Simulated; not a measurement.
## NbC (Niobocarbide, Fm-3m): heat capacity C_V against temperature, fitted and tested on a withheld row

System: NbC (Niobocarbide, Fm-3m), 1 Nb and 1 C in the cell. Cell as run: a = 3.146, b = 3.146, c = 3.146 Å, angles 60.0, 60.0, 60.0°, 2 atoms. From the study “NbC (Niobocarbide, Fm-3m): phonons and vibrational spectra”.

Method: DFT PBEsol, scalar-relativistic, plane waves, PAW; PAW set soft_1. Settings shared by all rows: cutoff 420 eV, 16×16×16 k-mesh, 4×4×4 q-mesh, Methfessel-Paxton occupations, smearing width 0.2 eV, PAW set soft 1. The phonon runs are without spin polarisation, although the cell has an odd electron count. These are harmonic frequencies at zero temperature: anharmonic shifts, linewidths and thermal expansion are left out.

Harmonic thermodynamic functions per atom, from the density of states. Interpolated from a 4×4×4 q mesh.

Results; the value marked ? is withheld:

```
temperature (K)  heat capacity C_V (J/mol-atom/K)
              0                              0.00
             50                              1.96
            100                              7.27
            200                             14.08
            300                             18.35
            400                             20.71
            500                             22.05
            600                             22.86
            700                                 ?
            800                             23.72
            900                             23.97
           1000                             24.15
```

Fit the rows given and predict the heat capacity C_V at temperature = 700 K.

**Law.** At high temperature the harmonic heat capacity approaches 3R as C_V = 3R (1 − Θ²/20T²), a straight line in 1/T², with Θ the second-moment Debye temperature. Only rows above 0.85 × 3R are used. In symbols, C_V = c0 + c1 (10⁴/T²), with heat capacity C_V in J/mol-atom/K.

**Fit.** Least squares on 5 rows: the means are 0.0211498 for 10⁴/T² and 23.35 for the value; the sums about the means are Sxx = 6.3161e-4 and Sxy = -0.0441754. So c1 = Sxy/Sxx = -69.9409 and c0 = 23.35 − c1 × 0.0211498 = 24.8292.

```
temperature (K)    10⁴/T²  computed     fit  computed − fit
            500      0.04     22.05  22.032           0.018
            600  0.027778     22.86  22.886          -0.026
            800  0.015625     23.72  23.736          -0.016
            900  0.012346     23.97  23.966           0.004
           1000      0.01     24.15  24.130           0.020
```

The intercept, 24.83, stands against 3R = 24.94 J/(mol K). From the slope, Θ = √(−20 × 10⁴ c1 / c0) = 751 K. The 1/T⁴ term that the line leaves out flattens the slope, so this Θ is somewhat low.

**Prediction.** At temperature = 700 K, 10⁴/T² = 0.020408, so the law predicts 23.402 J/mol-atom/K. The computed value is 23.37 J/mol-atom/K, 0.032 below the prediction (0.1 % of it). The row lies between fitted rows, so this is an interpolation. The miss is 1.7 times the rms residual of the fit, 0.019.

Run time: 4.7 min on 4 threads of Intel Xeon Platinum 8488C (Sapphire Rapids), shared host (DFPT phonons, PBEsol, NbC, 2 atoms, k-mesh 16×16×16, cutoff 420 eV, q-mesh 4×4×4).

[Logs are printed without paths, hosts, clocks, repeated set-up lines and the standing remarks that a program may print on its own settings, such as how far it seeks lower states.]

[Hosts, paths, dates, database ids (printed as entryN), source tags and the programs' standing remarks are cut or masked in the printed files.]
